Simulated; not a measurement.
**The substitutional impurity Rb_Zn in ZnS (F-43m) at charge −1**

One charge state (−1) of a substitutional impurity in ZnS (F-43m), run in a cell of 54 host atoms with 1 Zn taken out and 1 Rb put in.

Main program and level: unnamed code; plane-wave PAW DFT, r2SCAN; relaxation and single points of a defect supercell at fixed charge in a uniform background.

## 1. Set-up

The cell holds 54 atoms: 26 Zn, 27 S and 1 Rb. Its edges and angles: a = 11.435 Å, b = 11.435 Å, c = 11.435 Å, α = 60.0°, β = 60.0°, γ = 60.0°. It derives from ZnS (space group F-43m). Nearest the centre at fractional (0.667, 0.333, 0.667): Rb47 at 0.00 Å, S22 at 2.33 Å, S40 at 2.33 Å, S24 at 2.33 Å, S28 at 2.33 Å, Zn43 at 3.81 Å, Zn35 at 3.81 Å, Zn11 at 3.81 Å. The cell carries charge −1.

Screening for the image-charge correction: ε∞ = 6.09, ε0 = 9.21, computed on the host (DFPT, PBEsol, on the r2SCAN cell), and a cell off the functional's own equilibrium shifts the ionic part.

The cell's shortest repeat is 11.4 Å.

## 2. Relaxation, r2SCAN

Random displacements of about 0.05 Å break the site symmetry at the start, so that the relaxation can reach a distorted minimum if there is one. Forces are taken at one point at (¼, ¼, ¼). The cell holds 1 electron more than the neutral one, with a uniform background that keeps it neutral on the whole.

File qm1.relax/input.yaml:

```yaml
crystal:
  lattice:
    - [0.0, 8.08548368, 8.08548368]
    - [8.08548368, 0.0, 8.08548368]
    - [8.08548368, 8.08548368, 0.0]
  atoms:
    - { symbol: Zn, position: [0.0, 0.0, 0.0] }
    - { symbol: S, position: [0.25, 0.25, 0.25] }
    - { symbol: Zn, position: [0.0, 0.0, 0.33333333] }
    - { symbol: S, position: [0.25, 0.25, 0.58333333] }
    - { symbol: Zn, position: [0.0, 0.0, 0.66666667] }
    - { symbol: S, position: [0.25, 0.25, 0.91666667] }
    - { symbol: Zn, position: [0.0, 0.33333333, 0.0] }
    - { symbol: S, position: [0.25, 0.58333333, 0.25] }
    - { symbol: Zn, position: [0.0, 0.33333333, 0.33333333] }
    - { symbol: S, position: [0.25, 0.58333333, 0.58333333] }
    - { symbol: Zn, position: [0.0, 0.33333333, 0.66666667] }
    - { symbol: S, position: [0.25, 0.58333333, 0.91666667] }
    - { symbol: Zn, position: [0.0, 0.66666667, 0.0] }
    - { symbol: S, position: [0.25, 0.91666667, 0.25] }
    - { symbol: Zn, position: [0.0, 0.66666667, 0.33333333] }
    - { symbol: S, position: [0.25, 0.91666667, 0.58333333] }
    - { symbol: Zn, position: [0.0, 0.66666667, 0.66666667] }
    - { symbol: S, position: [0.25, 0.91666667, 0.91666667] }
    - { symbol: Zn, position: [0.33333333, 0.0, 0.0] }
    - { symbol: S, position: [0.58333333, 0.25, 0.25] }
    - { symbol: Zn, position: [0.33333333, 0.0, 0.33333333] }
    - { symbol: S, position: [0.58333333, 0.25, 0.58333333] }
    - { symbol: Zn, position: [0.33333333, 0.0, 0.66666667] }
    - { symbol: S, position: [0.58333333, 0.25, 0.91666667] }
    - { symbol: Zn, position: [0.33333333, 0.33333333, 0.0] }
    - { symbol: S, position: [0.58333333, 0.58333333, 0.25] }
    - { symbol: Zn, position: [0.33333333, 0.33333333, 0.33333333] }
    - { symbol: S, position: [0.58333333, 0.58333333, 0.58333333] }
    - { symbol: Zn, position: [0.33333333, 0.33333333, 0.66666667] }
    - { symbol: S, position: [0.58333333, 0.58333333, 0.91666667] }
    - { symbol: Zn, position: [0.33333333, 0.66666667, 0.0] }
    - { symbol: S, position: [0.58333333, 0.91666667, 0.25] }
    - { symbol: Zn, position: [0.33333333, 0.66666667, 0.33333333] }
    - { symbol: S, position: [0.58333333, 0.91666667, 0.58333333] }
    - { symbol: Zn, position: [0.33333333, 0.66666667, 0.66666667] }
    - { symbol: S, position: [0.58333333, 0.91666667, 0.91666667] }
    - { symbol: Zn, position: [0.66666667, 0.0, 0.0] }
    - { symbol: S, position: [0.91666667, 0.25, 0.25] }
    - { symbol: Zn, position: [0.66666667, 0.0, 0.33333333] }
    - { symbol: S, position: [0.91666667, 0.25, 0.58333333] }
    - { symbol: Zn, position: [0.66666667, 0.0, 0.66666667] }
    - { symbol: S, position: [0.91666667, 0.25, 0.91666667] }
    - { symbol: Zn, position: [0.66666667, 0.33333333, 0.0] }
    - { symbol: S, position: [0.91666667, 0.58333333, 0.25] }
    - { symbol: Zn, position: [0.66666667, 0.33333333, 0.33333333] }
    - { symbol: S, position: [0.91666667, 0.58333333, 0.58333333] }
    - { symbol: Rb, position: [0.66666667, 0.33333333, 0.66666667] }
    - { symbol: S, position: [0.91666667, 0.58333333, 0.91666667] }
    - { symbol: Zn, position: [0.66666667, 0.66666667, 0.0] }
    - { symbol: S, position: [0.91666667, 0.91666667, 0.25] }
    - { symbol: Zn, position: [0.66666667, 0.66666667, 0.33333333] }
    - { symbol: S, position: [0.91666667, 0.91666667, 0.58333333] }
    - { symbol: Zn, position: [0.66666667, 0.66666667, 0.66666667] }
    - { symbol: S, position: [0.91666667, 0.91666667, 0.91666667] }
  host:
    repeats: [3, 3, 3]
    atoms:
      - { symbol: Zn, position: [0.0, 0.0, 0.0] }
      - { symbol: S, position: [0.75, 0.75, 0.75] }
total_charge: -1
basis:
  ecutwfc: 500
  xc_grid: 2
hamiltonian:
  xc: r2scan
  pseudopotentials: { kind: paw, paw: { folder: soft_1 } }
kpoints:
  mp_grid: { grid: [1, 1, 1], shift: [0.25, 0.25, 0.25] }
scf:
  occupations: { method: fixed }
  max_iter: 100
output:
  forces: true
  charged_corrections:
    epsilon: 6.09
    static_epsilon: 9.21
    defect_position: [0.666667, 0.333333, 0.666667]
relax:
  f_tol: 0.02
  max_steps: 80
  random_displacement: { amplitude: 0.05, seed: 7591 }
checkpoint:
  write: "../qm1.relax.run"
  compress: false
  write_wavefunctions: true
  write_every: 100000
```

Run with:

```sh
$ dft run input.yaml --threads 4 --pin off --max-ram 15073MiB --backend cpu --events-out ev --progress --plain --runs-dir out
```

Numbers of over 12 decimals in the logs are rounded to 6 here.

What it wrote:

```text
[... repeated set-up lines and file paths are left out, and long positions are rounded to six places ...]
Engine: dft, aarch64-unknown-linux-gnu
Pseudopotentials: kind: paw
Pseudopotential: Zn, paw, valence charge 12, recommended cutoff 500 eV (meta_gga), soft_1/Zn.paw
Pseudopotential: S, paw, valence charge 6, recommended cutoff 500 eV (meta_gga), soft_1/S.paw
Pseudopotential: Rb, paw, valence charge 9, recommended cutoff 500 eV (meta_gga), soft_1/Rb.paw
Functional definition: r2SCAN
  parameter k0 = 0.174
  parameter k1 = 0.065
  parameter a1 = 4.9479
  exchange = r2scan_x(k0 = k0, k1 = k1, a1 = a1)
  correlation = r2scan_c
Crystal: 54 atoms, lattice volume = 1057.178 Å³
Basis set: ecut = 500 eV, 26813 PW (Γ), exchange–correlation on 180×180×180 points (8 copies of the dense FFT grid, shifted against one another)
Bands: 296, of which v1, the nominal top of the filled ones, is band 242 counted from 1 (241 counted from 0)
Symmetry: 1 space group operations
k-points: 1
Non-local potential: Zn, projectors of the file, l = 0: 2, l = 1: 2, l = 2: 3, l = 3: 1
Non-local potential: S, projectors of the file, l = 0: 2, l = 1: 2, l = 2: 1
Non-local potential: Rb, projectors of the file, l = 0: 3, l = 1: 2, l = 2: 2
PAW form: soft (Blöchl's): semilocal exchange-correlation on the pseudo side does not see the compensation charge
PAW frozen core: Zn, regenerated for the run's functional (the file was generated under x = pbe(κ = 0.804, μ = 0.219515), c = pbe(β = 0.066725))
PAW frozen core: S, regenerated for the run's functional (the file was generated under x = pbe(κ = 0.804, μ = 0.219515), c = pbe(β = 0.066725))
PAW frozen core: Rb, regenerated for the run's functional (the file was generated under x = pbe(κ = 0.804, μ = 0.219515), c = pbe(β = 0.066725))
PAW one-centre angular grid: Zn, 590 points (default); XC on 160 Gauss nodes
PAW one-centre angular grid: S, 302 points (default); XC on 160 Gauss nodes
PAW one-centre angular grid: Rb, 302 points (default); XC on 160 Gauss nodes
Initial density: superposition of atomic densities (chi_scale 0.1, normalization cell, long waves kept (reshape's long-wave potential 0.07 eV rms))
Initial wavefunctions: pseudopotential atomic-orbital guess
Functional: x = r2scan, c = r2scan; τ floored in thin density (d = 2e-4 eV/Å³)
SCF iter   1: F=—  HF=-114241.690503 eV  |F-HF|=—  |Δ(HF+E_count)|=         —  Δρ=4.66e-2  dr2=2.60e1  dr2_τ=7.25e-1  ethr=3.10e-3  ⟨swp⟩=5.0  Hψ=1084  notcnv=0  defer=52
preconditioner: auto → Resta (q_TF=auto, 2.395 Å⁻¹)  ε∞=5.6  [insulator: Δε(μ)=3.181 eV  Ē_g=11.720 eV  n_scr=258 (ndim 8)  ℏωp=25.1 eV  f_vac=0.000  ε∞_Penn≈5.6]
SCF iter   2: F=—  HF=-114238.416886 eV  |F-HF|=—  |Δ(HF+E_count)|=    3.27e0  Δρ=2.01e-2  dr2=6.82e0  dr2_τ=5.66e-2  ethr=3.10e-3  ⟨swp⟩=3.0  Hψ=544  notcnv=0  defer=51
SCF iter   3: F=—  HF=-114238.109010 eV  |F-HF|=—  |Δ(HF+E_count)|=   3.08e-1  Δρ=1.42e-2  dr2=1.39e0  dr2_τ=1.95e-2  ethr=1.41e-3  ⟨swp⟩=3.0  Hψ=499  notcnv=0  defer=52
SCF iter   4: F=—  HF=-114237.644195 eV  |F-HF|=—  |Δ(HF+E_count)|=   4.65e-1  Δρ=3.85e-3  dr2=1.81e-1  dr2_τ=2.33e-3  ethr=2.86e-4  ⟨swp⟩=3.0  Hψ=551  notcnv=0  defer=51
SCF iter   5: F=—  HF=-114237.648057 eV  |F-HF|=—  |Δ(HF+E_count)|=   3.86e-3  Δρ=7.03e-4  dr2=1.30e-2  dr2_τ=3.24e-4  ethr=3.74e-5  ⟨swp⟩=3.0  Hψ=497  notcnv=0  defer=52
SCF iter   6: F=—  HF=-114237.648447 eV  |F-HF|=—  |Δ(HF+E_count)|=   3.90e-4  Δρ=4.45e-4  dr2=1.88e-3  dr2_τ=5.17e-5  ethr=2.69e-6  ⟨swp⟩=3.0  Hψ=496  notcnv=0  defer=52
SCF iter   7: F=—  HF=-114237.649087 eV  |F-HF|=—  |Δ(HF+E_count)|=   6.40e-4  Δρ=3.34e-4  dr2=7.42e-4  dr2_τ=8.48e-6  ethr=3.89e-7  ⟨swp⟩=2.0  Hψ=511  notcnv=0  defer=52
SCF iter   8: F=—  HF=-114237.648801 eV  |F-HF|=—  |Δ(HF+E_count)|=   2.85e-4  Δρ=6.31e-5  dr2=5.71e-5  dr2_τ=1.49e-6  ethr=1.53e-7  ⟨swp⟩=2.0  Hψ=462  notcnv=0  defer=52
SCF iter   9: F=-114237.648814 eV  HF=-114237.648813 eV  |F-HF|=9.24e-7  |Δ(HF+E_count)|=   1.13e-5  Δρ=1.87e-5  dr2=4.82e-6  dr2_τ=2.11e-7  ethr=2.07e-9  ⟨swp⟩=5.0  Hψ=1239  notcnv=0
SCF 1 converged in 9 iterations: F = -114237.648814 eV  dr2 = 4.82e-6
  greatest PAW one-centre occupation: 0.984 electrons in one spin orbital (limit 2), on the Zn atom at site 50 (counted from 0), in its partial waves of l = 2
relax step   1: F+E_penalty+E_count = -114237.64881363 eV  Δ(F+E_penalty+E_count) = +0.000e0 eV  max|allowed force component| = 4.455e0 eV/Å  Δτ_max = 0.0000 Å  (9 SCF iters, dr2 threshold 1.00e-5 eV, accepted)
[... the SCF cycles and remarks between the steps are left out from here to the last step ...]
relax step   2: F+E_penalty+E_count = -114241.56837076 eV  Δ(F+E_penalty+E_count) = -3.920e0 eV  max|allowed force component| = 2.309e0 eV/Å  Δτ_max = 0.1949 Å  (6 SCF iters, dr2 threshold 1.00e-4 eV, accepted)
relax step   3: F+E_penalty+E_count = -114243.41415294 eV  Δ(F+E_penalty+E_count) = -1.846e0 eV  max|allowed force component| = 6.973e-1 eV/Å  Δτ_max = 0.1950 Å  (6 SCF iters, dr2 threshold 1.00e-4 eV, accepted)
relax step   4: F+E_penalty+E_count = -114243.71679347 eV  Δ(F+E_penalty+E_count) = -3.026e-1 eV  max|allowed force component| = 2.434e-1 eV/Å  Δτ_max = 0.2000 Å  (6 SCF iters, dr2 threshold 4.44e-5 eV, accepted)
relax step   5: F+E_penalty+E_count = -114243.75224491 eV  Δ(F+E_penalty+E_count) = -3.545e-2 eV  max|allowed force component| = 1.208e-1 eV/Å  Δτ_max = 0.1365 Å  (7 SCF iters, dr2 threshold 5.40e-6 eV, accepted)
relax step   6: F+E_penalty+E_count = -114243.75782044 eV  Δ(F+E_penalty+E_count) = -5.576e-3 eV  max|allowed force component| = 1.604e-1 eV/Å  Δτ_max = 0.1993 Å  (8 SCF iters, dr2 threshold 1.78e-6 eV, accepted)
relax step   7: F+E_penalty+E_count = -114243.78020356 eV  Δ(F+E_penalty+E_count) = -2.238e-2 eV  max|allowed force component| = 8.017e-2 eV/Å  Δτ_max = 0.0924 Å  (6 SCF iters, dr2 threshold 6.34e-6 eV, accepted)
relax step   8: F+E_penalty+E_count = -114243.78450786 eV  Δ(F+E_penalty+E_count) = -4.304e-3 eV  max|allowed force component| = 5.974e-2 eV/Å  Δτ_max = 0.0873 Å  (7 SCF iters, dr2 threshold 1.60e-6 eV, accepted)
relax step   9: F+E_penalty+E_count = -114243.78373479 eV  Δ(F+E_penalty+E_count) = +7.731e-4 eV  max|allowed force component| = 5.176e-2 eV/Å  Δτ_max = 0.0294 Å  (6 SCF iters, dr2 threshold 8.91e-7 eV, rejected (line search))
SCF iter   1: F=—  HF=-114243.778188 eV  |F-HF|=—  |Δ(HF+E_count)|=         —  Δρ=5.34e-4  dr2=2.09e-3  dr2_τ=9.58e-3  ethr=3.50e-6  ⟨swp⟩=6.0  Hψ=898  notcnv=0  defer=52
SCF iter   2: F=—  HF=-114243.785782 eV  |F-HF|=—  |Δ(HF+E_count)|=   7.59e-3  Δρ=2.97e-4  dr2=5.08e-4  dr2_τ=2.39e-5  ethr=4.33e-7  ⟨swp⟩=2.0  Hψ=567  notcnv=0  defer=52
SCF iter   3: F=—  HF=-114243.785886 eV  |F-HF|=—  |Δ(HF+E_count)|=   1.03e-4  Δρ=1.11e-4  dr2=9.69e-5  dr2_τ=2.30e-6  ethr=1.05e-7  ⟨swp⟩=2.0  Hψ=467  notcnv=0  defer=45
SCF iter   4: F=—  HF=-114243.786562 eV  |F-HF|=—  |Δ(HF+E_count)|=   6.76e-4  Δρ=6.19e-5  dr2=2.43e-5  dr2_τ=2.87e-7  ethr=2.00e-8  ⟨swp⟩=2.0  Hψ=485  notcnv=0  defer=45
SCF iter   5: F=—  HF=-114243.786552 eV  |F-HF|=—  |Δ(HF+E_count)|=   1.03e-5  Δρ=1.45e-5  dr2=3.28e-6  dr2_τ=5.59e-8  ethr=5.03e-9  ⟨swp⟩=2.0  Hψ=461  notcnv=0  defer=45
SCF iter   6: F=—  HF=-114243.786552 eV  |F-HF|=—  |Δ(HF+E_count)|=   4.75e-7  Δρ=3.71e-6  dr2=2.06e-7  dr2_τ=6.01e-9  ethr=6.78e-10  ⟨swp⟩=2.0  Hψ=493  notcnv=0  defer=45
SCF iter   7: F=-114243.786552 eV  HF=-114243.786552 eV  |F-HF|=1.91e-8  |Δ(HF+E_count)|=   7.74e-8  Δρ=1.60e-6  dr2=2.41e-8  dr2_τ=5.33e-10  ethr=2.07e-11  ⟨swp⟩=5.0  Hψ=1060  notcnv=0
SCF 10 converged in 7 iterations: F = -114243.786552 eV  dr2 = 2.41e-8
relax step  10: F+E_penalty+E_count = -114243.78655210 eV  Δ(F+E_penalty+E_count) = -2.044e-3 eV  max|allowed force component| = 5.942e-3 eV/Å  Δτ_max = 0.0147 Å  (7 SCF iters, accepted)
NSCF: frozen V_eff on 1 k-points
the band table was solved once a step of the walk had ended and its energy, with any forces and stress, was formed, with the checks that follow a solve (1295 applications of the Hamiltonian). They found nothing against the state; [...]
iter 1 solved again at ethr=5.00e-12 eV; its pass at ethr=3.10e-3 eV (dr2=2.42e-8 eV) is discarded
SCF iter   1: F=—  HF=-114243.786552 eV  |F-HF|=—  |Δ(HF+E_count)|=         —  Δρ=1.60e-6  dr2=2.41e-8  dr2_τ=5.32e-10  ethr=5.00e-12  ⟨swp⟩=2.0  Hψ=1066  notcnv=0
SCF iter   2: F=-114243.786552 eV  HF=-114243.786552 eV  |F-HF|=1.82e-9  |Δ(HF+E_count)|=   3.38e-9  Δρ=8.04e-7  dr2=8.23e-9  dr2_τ=1.07e-10  ethr=4.98e-12  ⟨swp⟩=4.0  Hψ=855  notcnv=0
SCF 11 converged in 2 iterations: F = -114243.786552 eV  dr2 = 8.23e-9
NSCF: frozen V_eff on 1 k-points
the band table was solved once a step of the walk had ended and its energy, with any forces and stress, was formed, with the checks that follow a solve (908 applications of the Hamiltonian). They found nothing against the state; [...]
SCF converged after 2 iterations
Free energy (F): -114243.786552 eV
Harris-Foulkes:  -114243.786552 eV  (|F-HF|=1.82e-9)
Internal energy: -114243.786552 eV  (E = F + TS)
E sigma→0 (E₀):  -114243.786552 eV
Fermi energy:    6.237177 eV
--- Per-component energies (eV) ---
  E_band       = -41.198057
  E_kinetic    = 6878.681321
  E_local      = -59977.422997  (includes V_loc(G=0)·N_el)
  E_nonlocal   = 22607.477638
  E_hartree    = 22917.518043
  E_xc         = -4224.603036
  E_vxc        = -3910.792523  (∫ρ·V_xc dr)
  E_paw        = -69127.359729  (= ΣΔE_a)
  E_vpaw       = -11664.241780  (= ΣTr[D̂ρ^β])
  E_aug_tail   = 0.001831  (compensation charges beyond the density's cutoff)
  E_vtau       = 190.058903  (kinetic-family band-sum trace: ∫τ·v_τ [+ j·A + Jᵃ·Aᵃ] dr)
  E_ewald      = -33310.220955
  E_core_change = -7.858668  (= ΣΔE_core)
  E_smearing   = -0.000000  (= −TS)
  E_closure    = 0.000000  (closes the sum)
  E_deformation_potential = -12.150061  (in the stress; not in F)
  Σ components = -114243.786552   (vs F -114243.786552, Δ=0.00e0)
--- Forces (eV/Å), atoms counted from 1 ---
  atom   1  Zn    -0.00201383     0.00206894    -0.00199334
  atom   2  S      0.00071178     0.00138502    -0.00045772
  [... 8 atoms left out ...]
  atom  11  Zn    -0.00071792     0.00147364     0.00109431
  [... 10 atoms left out ...]
  atom  22  S      0.00281928     0.00405279     0.00025903
  [... 1 atom left out ...]
  atom  24  S      0.00207898    -0.00010675    -0.00594305
  atom  25  Zn     0.00054401     0.00025568     0.00163852
  [... 2 atoms left out ...]
  atom  28  S      0.00164867    -0.00251130     0.00559546
  [... 6 atoms left out ...]
  atom  35  Zn    -0.00094611     0.00005777     0.00020264
  [... 4 atoms left out ...]
  atom  40  S     -0.00376322     0.00246336     0.00326933
  [... 2 atoms left out ...]
  atom  43  Zn     0.00080800     0.00116986    -0.00023055
  [... 3 atoms left out ...]
  atom  47  Rb    -0.00424850    -0.00319019    -0.00498893
  [... 5 atoms left out ...]
  atom  53  Zn     0.00253406    -0.00135714     0.00076723
  [... 1 atom left out ...]
  max |Σ_I F_I| component: 1.31e-3 eV/Å
--- Charged-cell corrections in eV (Makov–Payne, q = -1.000 e, ε = 9.210) ---
  F (periodic)     = -114243.786552  (uncorrected; the corrections below are reported, never added to it)
  E_corr1          = +0.221642  (monopole, q²α_M/2εL)
  F Makov-Payne    = -114243.564910  (F + E_corr1; no measured alignment; for a localised charge, not one spread in a band: unchecked)
  no potential alignment in this run, which stands beside a crystal: run the host's input off dft write-host-input, and read the two finished runs by dft place-levels (neither reads a slab, a wire or a sheet, whose cell leaves a vacuum)
--- Band table (eV) ---
  k-point 0: bands = ["-19.8273", "-8.0059", "-7.6247", "-7.4345", [... 288 left out ...] "12.9621", "12.9622", "13.0595", "13.0598"]
--- Relaxed structure (10 steps of the walk, 9 accepted, 0 SCFs on fresh bases) ---
  F+E_penalty+E_count = -114243.78655210 eV   max|allowed force component| = 5.942e-3 eV/Å
  atoms:
    - { symbol: Zn, position: [-0.002197, -0.001496, -0.002097] }
    - { symbol: S, position: [0.247995, 0.251405, 0.247979] }
    [... 8 atoms left out ...]
    - { symbol: Zn, position: [0.014525, 0.329289, 0.662236] }
    [... 10 atoms left out ...]
    - { symbol: S, position: [0.585672, 0.252872, 0.585608] }
    [... 1 atom left out ...]
    - { symbol: S, position: [0.559197, 0.226201, 0.983527] }
    - { symbol: Zn, position: [0.326814, 0.331713, 0.001998] }
    [... 2 atoms left out ...]
    - { symbol: S, position: [0.558853, 0.650957, 0.559028] }
    [... 6 atoms left out ...]
    - { symbol: Zn, position: [0.326574, 0.669012, 0.664875] }
    [... 4 atoms left out ...]
    - { symbol: S, position: [0.983442, 0.226178, 0.559145] }
    [... 2 atoms left out ...]
    - { symbol: Zn, position: [0.662258, 0.329340, 0.014596] }
    [... 3 atoms left out ...]
    - { symbol: Rb, position: [0.691808, 0.359318, 0.691848] }
    [... 5 atoms left out ...]
    - { symbol: Zn, position: [0.662193, 0.681675, 0.662199] }
    [... 1 atom left out ...]
```

Wall time 4.7 min (4 threads of Arm Neoverse V1, shared host); peak memory 2.9 GiB; 18 min of CPU time.

The steps of the relaxation:

```tsv
step	energy less that of the first step (eV)	largest force component (eV/Å)
1	0.0000	4.4552
2	-3.9196	2.3089
3	-5.7653	0.6973
4	-6.0680	0.2434
5	-6.1034	0.1208
6	-6.1090	0.1604
7	-6.1314	0.0802
8	-6.1357	0.0597
9	-6.1349	0.0518
10	-6.1377	0.0059
```

Relaxation step 9 was tried and not accepted.

The atoms that moved most (Å, from the sites as typed, ahead of the random displacement, the mean shift of all atoms taken out):

```tsv
atom	dx	dy	dz	length
Rb47	0.410	0.407	0.411	0.709
S28	0.347	-0.394	0.346	0.629
S24	0.345	0.346	-0.390	0.625
S40	-0.391	0.345	0.344	0.625
Zn53	0.082	-0.072	0.082	0.137
Zn43	0.082	0.083	-0.071	0.137
Zn11	-0.072	0.082	0.082	0.136
S34	0.080	-0.011	0.079	0.113
```

The largest force component ends at 0.0059 eV/Å, within the tolerance of 0.02 eV/Å. The energy fell by 6.14 eV, counted from the randomly displaced start.

Neighbours of Rb47 at the end:

```tsv
atom	distance (Å)
S28	2.813
S40	2.813
S24	2.813
S22	2.977
Zn53	3.381
Zn11	3.384
Zn43	3.385
S46	3.812
S30	3.812
S42	3.815
```

(Part 1 of 2 ends here.)

[Logs are printed without paths, hosts, clocks, repeated set-up lines and the standing remarks that a program may print on its own settings, such as how far it seeks lower states.]

[Hosts, paths, dates, database ids (printed as entryN), source tags and the programs' standing remarks are cut or masked in the printed files.]

[A defect's name tells the site on which it was built; relaxed atoms can leave that site.]

[For some hosts the program warned that the k-mesh of the response run may be too coarse for force constants and the static dielectric constant; such warnings are not shown here.]
